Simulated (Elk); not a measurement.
# TaC: what the settings do to the optical spectrum

Settings are changed, step by step, from a base run on TaC. The cell comes from an older database entry, whose edges can differ from later determinations, mostly by under a per cent.

Program: Elk 11.2.3 (patched build). Level of theory: DFT, PBE, all-electron APW+lo, Dirac cores, scalar-relativistic bands, independent-particle optical response without local fields. Results are calculated unless marked as measured.

The database entry behind the starting cell differs from later determinations by our own check (0.1 to 0.3 % short, probably kX units), so it need not match the best structure at ambient conditions.

**1. Starting point**

The structure is cubic, space group Fm-3m (No. 225). The conventional cell has a = 4.446 Å, b = 4.446 Å, c = 4.446 Å, α = 90.00°, β = 90.00°, γ = 90.00°. Nearest to Ta lie 6 C at 2.22 Å. Nearest to C lie 6 Ta at 2.22 Å. Farther neighbours are not listed.

**2. Ground state**

First the ground state: is it a metal or has it a gap?

This step: DFT, PBE, all-electron APW+lo, Dirac cores, scalar-relativistic bands, ground state (Elk 11.2.3 (patched build)).

elk.in reads:

```
tasks
  0
  120

xctype
  20

nempty
  8

lorbcnd
  .true.

rgkmax
  7.0

swidth
  0.0018375

maxscl
  100

epsengy
  1e-05

sppath
  './'

avec
  0.000000000000 4.200861175043 4.200861175043
  4.200861175043 0.000000000000 4.200861175043
  4.200861175043 4.200861175043 0.000000000000

atoms
  2
  'Ta.in'
  1
  0.000000000000 0.000000000000 0.000000000000   0.000 0.000 0.000
  'C.in'
  1
  0.500000000000 0.500000000000 0.500000000000   0.000 0.000 0.000

ngridk
  10 10 10

vkloff
  0.5000 0.5000 0.5000
```

Started as:

```sh
> OMP_NUM_THREADS=2 elk
```

Numbers of over 12 decimals in the logs are rounded to 6 here.

What it wrote:

```text
┌─────────────────────────┐
│ Elk code version 11.2.3 │
└─────────────────────────┘

All units are atomic (Hartree, Bohr, etc.)

┌─────────────────────────────────────────────────┐
│ Ground-state run starting from atomic densities │
└─────────────────────────────────────────────────┘

Lattice vectors :
   0.000000000       4.200861175       4.200861175
   4.200861175       0.000000000       4.200861175
   4.200861175       4.200861175       0.000000000

Reciprocal lattice vectors :
 -0.7478449115      0.7478449115      0.7478449115
[...]
Charges :
 core                        :    48.00000000
 valence                     :    31.00000000
 interstitial                :    3.017175531
 muffin-tins (core leakage)
  species : 1 (Ta)
   atom 1                    :    71.12097248     (  0.1180557021E-05)
  species : 2 (C)
   atom 1                    :    4.861851987     (  0.1717648148E-04)
 total in muffin-tins        :    75.98282447
 total calculated charge     :    78.99995139
 total charge                :    79.00000000
 error                       :   0.4860658453E-04

┌──────────────────────────────┐
│ Self-consistent loop stopped │
└──────────────────────────────┘

Wrote STATE.OUT
[key lines of the parts left out:]
total energy                :     -15664.260984151
```

Wall time 25 s (2 threads of Intel Xeon Platinum 8488C (Sapphire Rapids), shared host); peak memory 0.08 GiB; 46 s of CPU time.

Read-outs, printed or worked out from the files:

* total energy: -15664 Ha
* Fermi energy: 14.62 eV
* DOS at the Fermi level: 1.125 states/eV/cell

There are states at the Fermi level within the smearing, so the occupations stay smeared and the carriers get a Drude term.

**3. Independent particles**

With the density converged, the vertical transitions are summed over the zone.

This step: DFT, PBE, all-electron APW+lo, Dirac cores, scalar-relativistic bands, independent-particle optical response without local fields (Elk 11.2.3 (patched build)).

Changes to elk.in since step 2:

```diff
@@ -1,4 +1,9 @@
 tasks
-  0
-  120
+  121
+
+optcomp
+  1 1
+
+intraband
+  .true.
 
@@ -17,9 +22,7 @@
 swidth
-  0.0018375
+  0.0073499
 
-maxscl
-  100
-
-epsengy
-  1e-05
+wplot
+  400 100 0
+  0.0 0.55124
```

Started as:

```sh
> OMP_NUM_THREADS=2 elk
```

What it wrote:

```text
┌─────────────────────────────────┐
│ Elk code version 11.2.3 started │
└─────────────────────────────────┘

Info(readinput): the functional depends on the density's gradient
 muffin-tin radial points multiplied by    2.00000
 (not where nrmtscf is given)

┌────────────────────┐
│ Current task : 121 │
└────────────────────┘
Info(checkmt): changed muffin-tin radius of species 1 (Ta) from   2.8000 to   2.5266
Info(checkmt): changed muffin-tin radius of species 2 (C) from   1.8000 to   1.6243

Info(dielectric):
 dielectric tensor written to EPSILON_ij.OUT
 optical conductivity written to SIGMA_ij.OUT
 plasma frequency written to PLASMA_ij.OUT
 for components
  i = 1, j = 1

┌──────────────────┐
│ Elk code stopped │
└──────────────────┘
```

Elapsed: 2.4 s, on 2 threads; peak memory 0.03 GiB.

This step gave:

```
Drude plasma energy, first axis : 8.803 eV
```

Sum at mesh points, not converged in k. Im ε, E ∥ x against photon energy; read off at these points:

| photon energy (eV) | Im ε, E ∥ x |
| --- | --- |
| 0.50 | 124 |
| 1.00 | 22.0 |
| 1.50 | 14.2 |
| 2.00 | 9.75 |
| 2.50 | 6.46 |
| 3.00 | 7.07 |
| 3.50 | 7.62 |
| 4.00 | 9.87 |
| 4.50 | 14.3 |
| 4.80 | 16.9 |
| 5.00 | 14.9 |
| 5.50 | 10.9 |
| 6.00 | 10.9 |
| 6.50 | 8.82 |
| 7.00 | 9.58 |
| 7.50 | 7.90 |
| 8.00 | 6.81 |
| 8.50 | 7.13 |
| 8.85 | 8.70 |
| 9.00 | 7.92 |
| 9.50 | 4.62 |
| 10.00 | 5.47 |
| 10.12 | 5.71 |
| 10.50 | 4.74 |
| 11.00 | 3.89 |
| 11.50 | 4.94 |
| 11.78 | 5.78 |
| 12.00 | 5.05 |
| 12.50 | 3.96 |
| 13.00 | 3.74 |
| 13.50 | 2.87 |
| 14.00 | 2.18 |
| 14.50 | 2.04 |

**4. A changed input**

In this try the input is made faulty on purpose, to show what that does.

Changes to elk.in since step 3:

```diff
@@ -22,3 +22,3 @@
 swidth
-  0.0073499
+  0.0003675
```

Started as:

```sh
> OMP_NUM_THREADS=2 elk
```

What it wrote:

```text
┌─────────────────────────────────┐
│ Elk code version 11.2.3 started │
└─────────────────────────────────┘

Info(readinput): the functional depends on the density's gradient
 muffin-tin radial points multiplied by    2.00000
 (not where nrmtscf is given)

┌────────────────────┐
│ Current task : 121 │
└────────────────────┘
Info(checkmt): changed muffin-tin radius of species 1 (Ta) from   2.8000 to   2.5266
Info(checkmt): changed muffin-tin radius of species 2 (C) from   1.8000 to   1.6243

Info(dielectric):
 dielectric tensor written to EPSILON_ij.OUT
 optical conductivity written to SIGMA_ij.OUT
 plasma frequency written to PLASMA_ij.OUT
 for components
  i = 1, j = 1

┌──────────────────┐
│ Elk code stopped │
└──────────────────┘
```

Wall time 2.4 s (2 threads); peak memory 0.03 GiB; 4.8 s of CPU time.

The run finished. A setting was moved off its sound value on purpose, so it serves as a test and not as the result.

The fault put into the input: a broadening far under the mesh's level spacing.

The cure is to go back to the base run's input.

The Drude plasma energy along the first axis goes from 8.80 to 13.6 eV, at about the same cost with the bands' step included (this step alone took 2.4 s, against 2.4 s). The lines are 0.01 eV wide here and 0.2 eV there, which moves peaks by itself.

The Im ε has structure finer than the step of the table below, so its rows give means over 0.5 eV, whole bins alone (the curve runs from 0.3 to 15.0 eV). Peaks (eV: height): sound run 4.80: 16.9, 8.85: 8.70, 11.78: 5.78; this run 0.41: 145, 0.64: 154, 1.35: 40.3, 1.46: 30.6, 2.36: 28.7, 4.65: 35.7, 4.88: 35.4.

The runs together. The Im ε by photon energy; means over each step:

| photon energy (eV) | sound run | this run |
| --- | --- | --- |
| 1.0 | 25.1 | 4.72 |
| 1.5 | 13.8 | 13.7 |
| 2.0 | 9.75 | 9.40 |
| 2.5 | 6.89 | 4.81 |
| 3.0 | 7.04 | 7.65 |
| 3.5 | 7.59 | 7.26 |
| 4.0 | 9.60 | 9.69 |
| 4.5 | 14.3 | 17.0 |
| 5.0 | 14.6 | 17.3 |
| 5.5 | 11.0 | 10.3 |
| 6.0 | 10.7 | 11.9 |
| 6.5 | 9.05 | 8.96 |
| 7.0 | 9.50 | 9.75 |
| 7.5 | 8.01 | 8.01 |
| 8.0 | 6.84 | 6.44 |
| 8.5 | 7.28 | 6.93 |
| 9.0 | 7.72 | 9.67 |
| 9.5 | 4.94 | 3.97 |
| 10.0 | 5.38 | 6.09 |
| 10.5 | 4.79 | 4.10 |
| 11.0 | 4.06 | 3.07 |
| 11.5 | 4.98 | 5.16 |
| 12.0 | 5.07 | 6.01 |
| 12.5 | 4.00 | 4.08 |
| 13.0 | 3.60 | 3.60 |
| 13.5 | 2.85 | 2.72 |
| 14.0 | 2.23 | 2.01 |
| 14.5 | 2.02 | 1.98 |

**5. Ground state for the next step**

The next step needs wave functions with its own mesh, basis or number of states, so the ground state is restarted with them.

This step: DFT, PBE, all-electron APW+lo, Dirac cores, scalar-relativistic bands, ground state (Elk 11.2.3 (patched build)).

Changes to elk.in since step 4:

```diff
@@ -1,9 +1,4 @@
 tasks
-  121
-
-optcomp
-  1 1
-
-intraband
-  .true.
+  1
+  120
 
@@ -13,3 +8,3 @@
 nempty
-  8
+  24
 
@@ -22,7 +17,9 @@
 swidth
-  0.0003675
+  0.0018375
 
-wplot
-  400 100 0
-  0.0 0.55124
+maxscl
+  100
+
+epsengy
+  1e-05
```

Started as:

```sh
> OMP_NUM_THREADS=2 elk
```

What it wrote:

```text
          :      17580.114911943
 core electron kinetic       :      16985.173222977
 Coulomb                     :     -32921.290772063
 Coulomb potential           :     -26726.497724939
 nuclear-nuclear             :     -1520.6638333590
 electron-nuclear            :     -36105.973650329
 Hartree                     :      4705.3467116250
 Madelung                    :     -19558.041909593
 xc potential                :     -422.56735339159
 exchange                    :     -318.42989755171
[...]
Charges :
 core                        :    48.00000000
 valence                     :    31.00000000
 interstitial                :    3.017175524
 muffin-tins (core leakage)
  species : 1 (Ta)
   atom 1                    :    71.12097249     (  0.1180554605E-05)
  species : 2 (C)
   atom 1                    :    4.861851990     (  0.1717648087E-04)
 total in muffin-tins        :    75.98282448
 total calculated charge     :    78.99995139
 total charge                :    79.00000000
 error                       :   0.4860658818E-04

┌──────────────────────────────┐
│ Self-consistent loop stopped │
└──────────────────────────────┘

Wrote STATE.OUT
[key lines of the parts left out:]
total energy                :     -15664.260984834
```

The job ended after 8.5 s (2 threads; peak memory 0.12 GiB).

**6. More empty states**

How many empty bands does the window need?

This step: DFT, PBE, all-electron APW+lo, Dirac cores, scalar-relativistic bands, independent-particle optical response without local fields (Elk 11.2.3 (patched build)).

Changes to elk.in since step 5:

```diff
@@ -1,4 +1,9 @@
 tasks
-  1
-  120
+  121
+
+optcomp
+  1 1
+
+intraband
+  .true.
 
@@ -17,9 +22,7 @@
 swidth
-  0.0018375
+  0.0073499
 
-maxscl
-  100
-
-epsengy
-  1e-05
+wplot
+  400 100 0
+  0.0 1.46997
```

Started as:

```sh
> OMP_NUM_THREADS=2 elk
```

What it wrote:

```text
┌─────────────────────────────────┐
│ Elk code version 11.2.3 started │
└─────────────────────────────────┘

Info(readinput): the functional depends on the density's gradient
 muffin-tin radial points multiplied by    2.00000
 (not where nrmtscf is given)

┌────────────────────┐
│ Current task : 121 │
└────────────────────┘
Info(checkmt): changed muffin-tin radius of species 1 (Ta) from   2.8000 to   2.5266
Info(checkmt): changed muffin-tin radius of species 2 (C) from   1.8000 to   1.6243

Info(dielectric):
 dielectric tensor written to EPSILON_ij.OUT
 optical conductivity written to SIGMA_ij.OUT
 plasma frequency written to PLASMA_ij.OUT
 for components
  i = 1, j = 1

┌──────────────────┐
│ Elk code stopped │
└──────────────────┘
```

It took 7.1 s on 2 threads; peak memory 0.03 GiB.

This step gave:

```
centre of weight of the strongest loss peak in the window : 26.42 eV
```

The runs together. Table of Im ε by photon energy; read off at these points:

| photon energy (eV) | base run | more empty states |
| --- | --- | --- |
| 0.50 | 124 | 127 |
| 1.00 | 22.0 | 22.2 |
| 1.50 | 14.2 | 14.2 |
| 2.00 | 9.75 | 9.75 |
| 2.50 | 6.46 | 6.50 |
| 3.00 | 7.07 | 7.07 |
| 3.50 | 7.62 | 7.61 |
| 4.00 | 9.87 | 9.84 |
| 4.50 | 14.3 | 14.3 |
| 4.80 | 16.9 | 16.9 |
| 5.00 | 14.9 | 14.9 |
| 5.50 | 10.9 | 10.9 |
| 6.00 | 10.9 | 10.9 |
| 6.50 | 8.82 | 8.84 |
| 7.00 | 9.58 | 9.57 |
| 7.50 | 7.90 | 7.90 |
| 8.00 | 6.81 | 6.81 |
| 8.50 | 7.13 | 7.14 |
| 8.85 | 8.70 | 8.61 |
| 9.00 | 7.92 | 7.92 |
| 9.50 | 4.62 | 4.65 |
| 10.00 | 5.47 | 5.47 |
| 10.12 | 5.71 | 5.67 |
| 10.50 | 4.74 | 4.74 |
| 11.00 | 3.89 | 3.90 |
| 11.50 | 4.94 | 4.95 |
| 11.78 | 5.78 | 5.75 |
| 12.00 | 5.05 | 5.05 |
| 12.50 | 3.96 | 3.96 |
| 13.00 | 3.74 | 3.73 |
| 13.50 | 2.87 | 2.87 |
| 14.00 | 2.18 | 2.19 |
| 14.50 | 2.04 | 2.04 |

The Drude plasma energy along the first axis stays at 8.80 eV, in 56 % of the base run's time with the bands' step included (this step alone took 7.1 s, against 2.4 s). Some of the saving comes from restarting its ground state from the converged density.

**7. Summary of results**

```yaml
drude_plasma_energy_first_axis: 8.80 eV
```

**Reading.** The Drude plasma energy along the first axis changes by under 1 % in “more empty states”. Along x the bare Drude plasma energy is 8.8 eV; Re ε first rises through zero at 2.68 eV, far lower, because interband transitions screen the carriers. Im ε is 6.1 there, so the loss peak at that energy is weak. The carriers' damping of 0.2 eV is typed, not computed; at 0.8 eV the carriers give 71 % of Im ε along the first axis; the rest comes from the sum over bands, which at low energy also holds close bands and the noise of the mesh. Spin-orbit coupling is left out although heavy atoms are present. In the base run the sum runs over mesh points 0.24 Å⁻¹ apart with no interpolation, so peaks are partly noise of the mesh, and the Drude plasma energy, a sum over the Fermi surface, isn't converged. Besides steps told in other documents, this task had 2 runs with a known fault of program or setting; those not told in a step above aren't shown.

[Machine, clock and banner lines and Python warnings are left out of the logs.]

[Logs are printed without paths, hosts, clocks, repeated set-up lines and the standing remarks that a program may print on its own settings, such as how far it seeks lower states.]

[Hosts, paths, dates, database ids (printed as entryN), source tags and the programs' standing remarks are cut or masked in the printed files.]
